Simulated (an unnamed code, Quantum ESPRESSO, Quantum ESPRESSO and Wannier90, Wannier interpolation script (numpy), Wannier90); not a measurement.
# Spin Hall response of PdPt

Aim: the intrinsic spin Hall conductivity of PdPt and its change with filling.

Program: Quantum ESPRESSO and Wannier90. Level of theory: PBE, plane waves, spinors with spin–orbit coupling; Wannier interpolation. Results are calculated unless marked as measured.

This is a report of a sequence of runs, with most program output left out.

In doubt: a PseudoDojo file used here is known to give poor structures and forces, which bears on pressures, cells, forces and phonons.

### 1. The starting structure

Symmetry: R-3m, No. 166, trigonal system. The conventional cell has a = 2.767 Å, b = 2.767 Å, c = 13.681 Å, α = 90.00°, β = 90.00°, γ = 120.00°. Pd has 6 Pd at 2.77 Å and 6 Pt at 2.78 Å nearest. Nearest to Pt lie 6 Pt at 2.77 Å and 6 Pd at 2.78 Å. Farther neighbours are not listed.

The cell is taken from the Materials Project. The cell comes from a database of computed structures and need not be a phase that has been made.

### 2. The state with spin–orbit coupling

A spin Hall current needs spin–orbit coupling here, so the states are spinors from the start. The run fixes the density and the energy scale for the windows of the Wannier step.

File scf.in:

```
&control
  calculation = 'scf', prefix = 'w', outdir = './tmp', pseudo_dir = './pseudo'
/
&system
  ibrav = 0, nat = 2, ntyp = 2
  ecutwfc = 71
  occupations = 'smearing', smearing = 'fd', degauss = 0.003675
  nbnd = 55
  noncolin = .true., lspinorb = .true.
/
&electrons
  conv_thr = 1e-09, mixing_beta = 0.4, mixing_mode = 'plain', electron_maxstep = 100
/
CELL_PARAMETERS angstrom
 1.38340130 0.79870711 4.56036687
 -1.38340130 0.79870711 4.56036687
 0.00000000 -1.59741422 4.56036687
ATOMIC_SPECIES
 Pd 1.0 Pd.upf
 Pt 1.0 Pt.upf
ATOMIC_POSITIONS crystal
 Pd 0.00000000 0.00000000 0.00000000
 Pt 0.50000000 0.50000000 0.50000000
K_POINTS automatic
 9 9 9 0 0 0
```

Run with:

```console
> OMP_NUM_THREADS=1 mpirun -n 2 pw.x -nk 2 -in scf.in > scf.out
```

Run time: 6.2 min. Hardware: 2 MPI ranks of Arm Neoverse V2, shared host.

This step gave:

- Fermi energy: 21.37 eV

The run, held to time reversal, converged; its Fermi energy lies at 21.37 eV on this program's zero.

### 3. States along a path

A path that lies mostly off the mesh serves as the test of the interpolation.

File bands.in:

```
&control
  calculation = 'bands', prefix = 'w', outdir = './tmp', pseudo_dir = './pseudo', verbosity = 'low'
/
&system
  ibrav = 0, nat = 2, ntyp = 2
  ecutwfc = 71
  occupations = 'smearing', smearing = 'fd', degauss = 0.003675
  nbnd = 55
  noncolin = .true., lspinorb = .true.
/
&electrons
  conv_thr = 1e-09, mixing_beta = 0.4, mixing_mode = 'plain', electron_maxstep = 100, diago_full_acc = .true.
/
CELL_PARAMETERS angstrom
 1.38340130 0.79870711 4.56036687
 -1.38340130 0.79870711 4.56036687
 0.00000000 -1.59741422 4.56036687
ATOMIC_SPECIES
 Pd 1.0 Pd.upf
 Pt 1.0 Pt.upf
ATOMIC_POSITIONS crystal
 Pd 0.00000000 0.00000000 0.00000000
 Pt 0.50000000 0.50000000 0.50000000
K_POINTS crystal_b
6
 0.00000000 0.00000000 0.00000000 10
 0.50000000 0.50000000 0.50000000 10
 0.81288376 0.18711624 0.50000000 10
 0.50000000 -0.18711624 0.18711624 10
 0.50000000 0.00000000 0.00000000 10
 0.00000000 0.00000000 0.00000000 10
```

Run with:

```console
> OMP_NUM_THREADS=1 mpirun -n 2 pw.x -nk 2 -in bands.in > bands.out
```

The job ended after 2.1 min (2 MPI ranks).

### 4. Non-self-consistent run

This interface needs every point of a uniform mesh, without symmetry, and many empty states for the outer window.

File nscf.in:

```
&control
  calculation = 'nscf', prefix = 'w', outdir = './tmp', pseudo_dir = './pseudo', verbosity = 'low'
/
&system
  ibrav = 0, nat = 2, ntyp = 2
  ecutwfc = 71
  occupations = 'smearing', smearing = 'fd', degauss = 0.003675
  nbnd = 90
  noncolin = .true., lspinorb = .true.
  nosym = .true., noinv = .true.
/
&electrons
  conv_thr = 1e-09, mixing_beta = 0.4, mixing_mode = 'plain', electron_maxstep = 100, diago_full_acc = .true.
/
CELL_PARAMETERS angstrom
 1.38340130 0.79870711 4.56036687
 -1.38340130 0.79870711 4.56036687
 0.00000000 -1.59741422 4.56036687
ATOMIC_SPECIES
 Pd 1.0 Pd.upf
 Pt 1.0 Pt.upf
ATOMIC_POSITIONS crystal
 Pd 0.00000000 0.00000000 0.00000000
 Pt 0.50000000 0.50000000 0.50000000
K_POINTS crystal
216
 0.0000000000 0.0000000000 0.0000000000 0.00462963
 0.0000000000 0.0000000000 0.1666666667 0.00462963
 0.0000000000 0.0000000000 0.3333333333 0.00462963
 ... (the rest of the uniform mesh)
```

Run with:

```console
> OMP_NUM_THREADS=1 mpirun -n 2 pw.x -nk 2 -in nscf.in > nscf.out
```

The job ended after 18 min (2 MPI ranks).

### 5. Overlaps, projections and spin matrices

Overlaps between neighbouring points give spreads and the position operator; the spin matrices serve the spin current.

File pw2wan.in:

```
&inputpp
  outdir = './tmp', prefix = 'w', seedname = 'w'
  write_mmn = .true., write_amn = .true., write_spn = .true., spn_formatted = .true.
/
```

Run with:

```console
> OMP_NUM_THREADS=1 mpirun -n 2 pw2wannier90.x -in pw2wan.in > pw2wannier90.out
```

Wall time 2.6 min (2 MPI ranks).

### 6. A changed input

This run tests a mistake that is easy to make.

File w.win:

```
num_wann = 34
num_bands = 74
exclude_bands = 1-16
dis_win_max = 64.24
dis_froz_max = 24.37
dis_num_iter = 200
dis_conv_tol = 1e-7
dis_mix_ratio = 0.8
num_iter = 200
conv_tol = 1e-6
conv_window = 4
num_print_cycles = 50
guiding_centres = true
spinors = true
spn_formatted = true
write_u_matrices = true
begin projections
f=0.000000,0.000000,0.000000:s;p;d
f=0.500000,0.500000,0.500000:s;p;d
end projections
begin unit_cell_cart
ang
 1.38340130 0.79870711 4.56036687
 -1.38340130 0.79870711 4.56036687
 0.00000000 -1.59741422 4.56036687
end unit_cell_cart
begin atoms_frac
Pd 0.00000000 0.00000000 0.00000000
Pt 0.50000000 0.50000000 0.50000000
end atoms_frac
mp_grid = 6 6 6
begin kpoints
 0.0000000000 0.0000000000 0.0000000000
 0.0000000000 0.0000000000 0.1666666667
 0.0000000000 0.0000000000 0.3333333333
 ... (the rest of the uniform mesh)
end kpoints
```

Run with:

```console
> OMP_NUM_THREADS=1 wannier90.x w > wannier90_bad.out
```

The program refused the input before any cycle.

The program's message: “w.amn has too many projections to be used without selecting a subset”

The fault put into the input: num_wann against the projections.

The number of functions must equal the number of projections that were written, unless a subset of them is selected.

### 7. Wannier90

Wannier90 first disentangles the subspace, then fixes the gauge.

w.win, as its differences from that of step 6:

```diff
@@ -1,2 +1,2 @@
-num_wann = 34
+num_wann = 36
 num_bands = 74
```

Run with:

```console
> OMP_NUM_THREADS=1 mpirun -n 2 wannier90.x w > wannier90.out
```

Numbers from this step:

```yaml
gauge_invariant_spread: 27.57 Å²
diagonal_spread: 0.02120 Å²
off_diagonal_spread: 8.239 Å²
total_spread: 35.83 Å²
```

### 8. Check of the interpolation

Before any sum the model is held against the path.

File w.win:

```
(the same file with)
geninterp = true
```

Run with:

```console
> OMP_NUM_THREADS=1 postw90.x w > geninterp.out
```

Wannier model against the run's bands. The electronic bands at the labelled points (eV, zero at the Fermi level; # counts the bands kept):

| point | #17 | #18 | #19 | #20 | #21 | #22 | #23 | #24 |
| --- | --- | --- | --- | --- | --- | --- | --- | --- |
| Γ | -1.33 | -1.33 | -0.23 | -0.23 | 0.10 | 0.10 | 0.22 | 0.22 |
| halfway | -1.46 | -1.46 | -1.33 | -1.33 | -0.58 | -0.58 | -0.18 | -0.18 |
| T | -1.36 | -1.36 | -1.35 | -1.35 | -1.14 | -1.14 | -0.78 | -0.78 |
| halfway | -1.11 | -1.11 | -0.95 | -0.95 | 0.33 | 0.33 | 0.80 | 0.80 |
| H2 | -0.37 | -0.37 | -0.07 | -0.07 | 5.35 | 5.35 | 6.28 | 6.28 |
| halfway | -0.48 | -0.48 | -0.11 | -0.11 | 5.16 | 5.17 | 6.17 | 6.17 |
| H0 | -0.37 | -0.37 | -0.07 | -0.07 | 5.34 | 5.35 | 6.28 | 6.28 |
| halfway | -0.43 | -0.42 | -0.33 | -0.32 | 4.16 | 4.17 | 4.55 | 4.55 |
| L | -0.04 | -0.04 | 0.34 | 0.34 | 2.85 | 2.85 | 3.78 | 3.78 |
| halfway | -1.68 | -1.68 | -0.89 | -0.88 | -0.47 | -0.47 | 4.58 | 4.58 |
| Γ | -1.33 | -1.33 | -0.23 | -0.23 | 0.10 | 0.10 | 0.22 | 0.22 |

The same for DFT:

| point | #17 | #18 | #19 | #20 | #21 | #22 | #23 | #24 |
| --- | --- | --- | --- | --- | --- | --- | --- | --- |
| Γ | -1.33 | -1.33 | -0.23 | -0.23 | 0.10 | 0.10 | 0.22 | 0.22 |
| T | -1.36 | -1.36 | -1.35 | -1.35 | -1.14 | -1.14 | -0.78 | -0.78 |
| H2 | -0.37 | -0.37 | -0.07 | -0.07 | 5.26 | 5.26 | 5.88 | 5.88 |
| H0 | -0.37 | -0.37 | -0.07 | -0.07 | 5.26 | 5.26 | 5.88 | 5.88 |
| L | -0.04 | -0.04 | 0.34 | 0.34 | 2.85 | 2.85 | 3.65 | 3.65 |
| Γ | -1.33 | -1.33 | -0.23 | -0.23 | 0.10 | 0.10 | 0.22 | 0.22 |

Read from the output:

| Property | Result |
| --- | --- |
| miss along the path near the Fermi energy, r.m.s. | 0.0035 eV |
| miss along the path near the Fermi energy, largest | 0.0219 eV |

### 9. Berry-phase sums

The spin Berry curvature peaks sharply where spin–orbit coupling splits states near the Fermi energy, so the sum is repeated on finer meshes, and a temperature smooths the occupation step.

A script takes Wannier90's subspace and gauge as they are, with no iterations of its own, and reads the exact spin matrices. Pairs of states closer than 0.02 eV are damped in the spin and orbital sums (the key broadening serves the optics alone). Meshes are rounded to multiples of the Wannier mesh, and the results are averaged over the point group, which imposes its zeros and equalities. The key l_leaves_out drops the listed p shells from the orbital operator. 

File berry.in:

```
seed = w
model = wannier90
reduce_mesh = true
fermi_energy = 21.37107
temperature = 300
threads = 2
electrons = 20
meshes = 18 18 18  36 36 36  54 54 54
outer_window = 12.25 64.24
frozen_window = 12.25 24.37
l_leaves_out = 2 5  # p shells of the metals
broadening = 0.05
```

Run with:

```console
> python berry.py berry.in
```

The job ended after 52 s (2 threads; peak memory 0.74 GiB).

The model follows the run's bands within 1.5 eV of the Fermi energy to 3.5 meV r.m.s. and 22 meV at worst, inside the 50 and 400 meV that were set as limits.

On the meshes from coarse to fine the spin Hall component z:xy at 300 K reads 2104, 2161 and 2222 (hbar/e) S/cm. The last step changes it by about 3 %, in the same direction as the step before and not much less, so it is still drifting.

T = 300 K, mesh [54, 54, 54]. The spin Hall conductivity by shift of the Fermi energy, zero at the neutral filling; values in (hbar/e) S/cm:

| shift of the Fermi energy (eV) | z:xy | x:yz | y:zx |
| --- | --- | --- | --- |
| -1.50 | -219 | -259 | -280 |
| -1.40 | -385 | -241 | -282 |
| -1.35 | -390 | -210 | -232 |
| -1.25 | -91.9 | 7.8 | -11.7 |
| -1.20 | 46.2 | 68.4 | 46.6 |
| -1.10 | 183 | 147 | 136 |
| -1.00 | 263 | 198 | 209 |
| -0.95 | 309 | 234 | 267 |
| -0.85 | 453 | 327 | 383 |
| -0.75 | 563 | 416 | 483 |
| -0.70 | 645 | 464 | 535 |
| -0.60 | 807 | 625 | 667 |
| -0.55 | 883 | 716 | 730 |
| -0.45 | 1243 | 945 | 918 |
| -0.35 | 1680 | 1272 | 1195 |
| -0.30 | 1908 | 1457 | 1383 |
| -0.20 | 2201 | 1797 | 1720 |
| -0.10 | 2315 | 1998 | 1853 |
| -0.05 | 2276 | 2012 | 1839 |
| 0.00 | 2222 | 1914 | 1754 |
| 0.05 | 2150 | 1785 | 1644 |
| 0.10 | 2069 | 1697 | 1559 |
| 0.20 | 1895 | 1535 | 1419 |
| 0.30 | 1595 | 1286 | 1185 |
| 0.35 | 1495 | 1157 | 1058 |
| 0.45 | 1308 | 946 | 843 |
| 0.55 | 1135 | 801 | 670 |
| 0.60 | 1061 | 760 | 604 |
| 0.70 | 940 | 696 | 536 |
| 0.75 | 875 | 660 | 528 |
| 0.85 | 742 | 579 | 522 |
| 0.95 | 646 | 526 | 494 |
| 1.00 | 610 | 506 | 480 |
| 1.10 | 553 | 467 | 454 |
| 1.20 | 495 | 438 | 428 |
| 1.25 | 468 | 426 | 414 |
| 1.35 | 427 | 401 | 387 |
| 1.40 | 408 | 389 | 379 |
| 1.50 | 374 | 370 | 366 |

The orbital current is built from atom-centred L of d and f shells and p of p-block atoms; its size, and at times its sign, hang on that choice and on the model.

T = 300 K, mesh [54, 54, 54]. The orbital Hall conductivity by shift of the Fermi energy, zero at the neutral filling; values in (hbar/e) S/cm:

| shift of the Fermi energy (eV) | z:xy | x:yz | y:zx |
| --- | --- | --- | --- |
| -1.50 | 4158 | 4020 | 3823 |
| -1.40 | 4103 | 4042 | 3880 |
| -1.30 | 4081 | 4047 | 3864 |
| -1.20 | 4011 | 4028 | 3857 |
| -1.10 | 3984 | 4026 | 3793 |
| -1.00 | 3940 | 3978 | 3741 |
| -0.90 | 3902 | 3882 | 3676 |
| -0.80 | 3838 | 3752 | 3577 |
| -0.65 | 3700 | 3504 | 3347 |
| -0.55 | 3583 | 3307 | 3120 |
| -0.45 | 3328 | 3003 | 2842 |
| -0.35 | 2974 | 2562 | 2420 |
| -0.25 | 2459 | 2175 | 1890 |
| -0.15 | 1960 | 1734 | 1190 |
| -0.05 | 1398 | 1174 | 530 |
| 0.00 | 1151 | 923 | 305 |
| 0.05 | 1026 | 738 | 215 |
| 0.15 | 919 | 516 | 275 |
| 0.25 | 660 | 240 | 174 |
| 0.35 | 426 | -23.4 | 43.5 |
| 0.45 | 326 | -176 | 12.3 |
| 0.55 | 307 | -235 | 16 |
| 0.65 | 297 | -242 | 22.6 |
| 0.80 | 236 | -222 | 58.6 |
| 0.90 | 233 | -171 | 90.5 |
| 1.00 | 256 | -122 | 129 |
| 1.10 | 277 | -78.8 | 165 |
| 1.20 | 298 | -30.4 | 191 |
| 1.30 | 323 | 13.9 | 215 |
| 1.40 | 343 | 53.4 | 242 |
| 1.50 | 360 | 87.4 | 263 |

Lorentzian half width 0.05 eV; sound only where both levels lie in the frozen window. Table of interband conductivity by photon energy:

| photon energy (eV) | Re xx = Re yy (S/cm) | Re zz (S/cm) |
| --- | --- | --- |
| 0.0000 | 1731 | 1845 |
| 0.2500 | 6460 | 9021 |
| 0.5000 | 9824 | 12673 |
| 0.7500 | 9505 | 9287 |
| 1.0000 | 8296 | 8502 |
| 1.2500 | 6879 | 7633 |
| 1.5000 | 5608 | 6386 |
| 1.7500 | 5102 | 5735 |
| 2.0000 | 5011 | 5617 |
| 2.2500 | 4968 | 5485 |
| 2.5000 | 4677 | 4853 |
| 2.7500 | 4454 | 5112 |
| 3.0000 | 4218 | 3867 |
| 3.2500 | 3905 | 3635 |
| 3.5000 | 3685 | 3401 |
| 3.7500 | 3411 | 3145 |
| 4.0000 | 3360 | 3045 |
| 4.2500 | 3376 | 2826 |
| 4.5000 | 3008 | 2741 |
| 4.7500 | 3078 | 2805 |
| 5.0000 | 2850 | 2683 |
| 5.2500 | 2801 | 2567 |
| 5.5000 | 2838 | 2485 |
| 5.7500 | 2766 | 2456 |
| 6.0000 | 2935 | 2617 |

### 10. Spin Hall conductivity by postw90

postw90 gives one component by its own formula, as a check of size and sign.

File w.win:

```
(the same file with)
berry = true
berry_task = shc
shc_method = qiao
berry_kmesh = 14 14 14
shc_alpha = 1
shc_beta = 2
shc_gamma = 3
kubo_adpt_smr = false
kubo_smr_fixed_en_width = 0.1
fermi_energy_min = 20.3711
fermi_energy_max = 22.3711
fermi_energy_step = 0.1
```

Run with:

```console
> OMP_NUM_THREADS=1 mpirun -n 2 postw90.x w > shc.out
```

T = 0 K, mesh [14, 14, 14]. The spin Hall conductivity, z:xy by shift of the Fermi energy, zero at the Fermi energy typed for the model:

| shift of the Fermi energy (eV) | spin Hall conductivity, z:xy ((hbar/e) S/cm) |
| --- | --- |
| -1.000 | 148 |
| -0.900 | 254 |
| -0.800 | 446 |
| -0.700 | 536 |
| -0.600 | 1276 |
| -0.500 | 1357 |
| -0.400 | 1485 |
| -0.300 | 2319 |
| -0.200 | 2411 |
| -0.100 | 2980 |
| 0.000 | 2188 |
| 0.100 | 2267 |
| 0.200 | 1957 |
| 0.300 | 1422 |
| 0.400 | 1433 |
| 0.500 | 1315 |
| 0.600 | 1186 |
| 0.700 | 1070 |
| 0.800 | 725 |
| 0.900 | 703 |
| 1.000 | 532 |

The scan is centred on the Fermi energy typed for the model. At zero temperature and on this coarse mesh it is a rough check: at zero shift it gives 2188, and the dense sum at 300 K gave 2222 for this component. The two also damp close pairs of states differently (0.1 and 0.02 eV), which matters where spin–orbit splittings are that small.

### 11. A check by hand

The volume an atom is 15.12 Å³, and its cube root, d = 2.47 Å, serves as a length scale. One conductance quantum over that length gives (e²/h)/d = 3.874×10⁻⁵ S / 2.47×10⁻⁸ cm = 1568 S/cm. The computed 2222 (ħ/e) × S/cm is 1.42 of that. For a sample with a resistivity of 50 μΩ cm (σ = 2×10⁴ S/cm, a value assumed for the example) the spin Hall angle, θ = (2e/ħ) σ_s/σ, would be 2 × 2222/20000 = 22 %; authors who leave out the factor 2 quote half of that.

### 12. Summary of results

| Quantity | Value |
| --- | --- |
| spin Hall conductivity z:xy (spin:current,field) at 300 K | 2222 (hbar/e) S/cm |
| orbital Hall conductivity z:xy at 300 K, atom-centred L of d and f shells and p of p-block atoms | 1151 (hbar/e) S/cm |
| Wannier functions | 36, miss along the path 3.5 meV r.m.s. near the Fermi energy |

**Reading.** The spin Hall conductivity z:xy is 2222 (hbar/e) S/cm, of the size found in the strongest spin Hall conductors. Within ±1.0 eV this spin Hall component is largest in size, about 2315, with the Fermi energy shifted by -0.10 eV; away from zero shift the mesh wasn't checked. Along the transition series the intrinsic spin Hall conductivity tends to be negative up to about seven s and d electrons an atom and positive beyond, following the sign of L·S. This crystal has 10, and its sign follows the trend. Only the intrinsic part is computed; wherever there are carriers, scattering adds side-jump and skew parts of either sign. The cell comes from a database of computed structures and need not be a phase that has been made.

[Logs and program files are shortened in this print: banners, set-up blocks, solver, clock and traceback lines can be left out without a mark of their own.]

[Logs are printed without paths, hosts, clocks, repeated set-up lines and the standing remarks that a program may print on its own settings, such as how far it seeks lower states.]

[Hosts, paths, dates, database ids (printed as entryN), source tags and the programs' standing remarks are cut or masked in the printed files.]

[Where a cell is said to come from a database of computed structures, the database is the Materials Project.]

[Lattice constants of own cells that a recipe calls measured were typed without a cited source.]

[This study's Quantum ESPRESSO runs used version 7.5.]
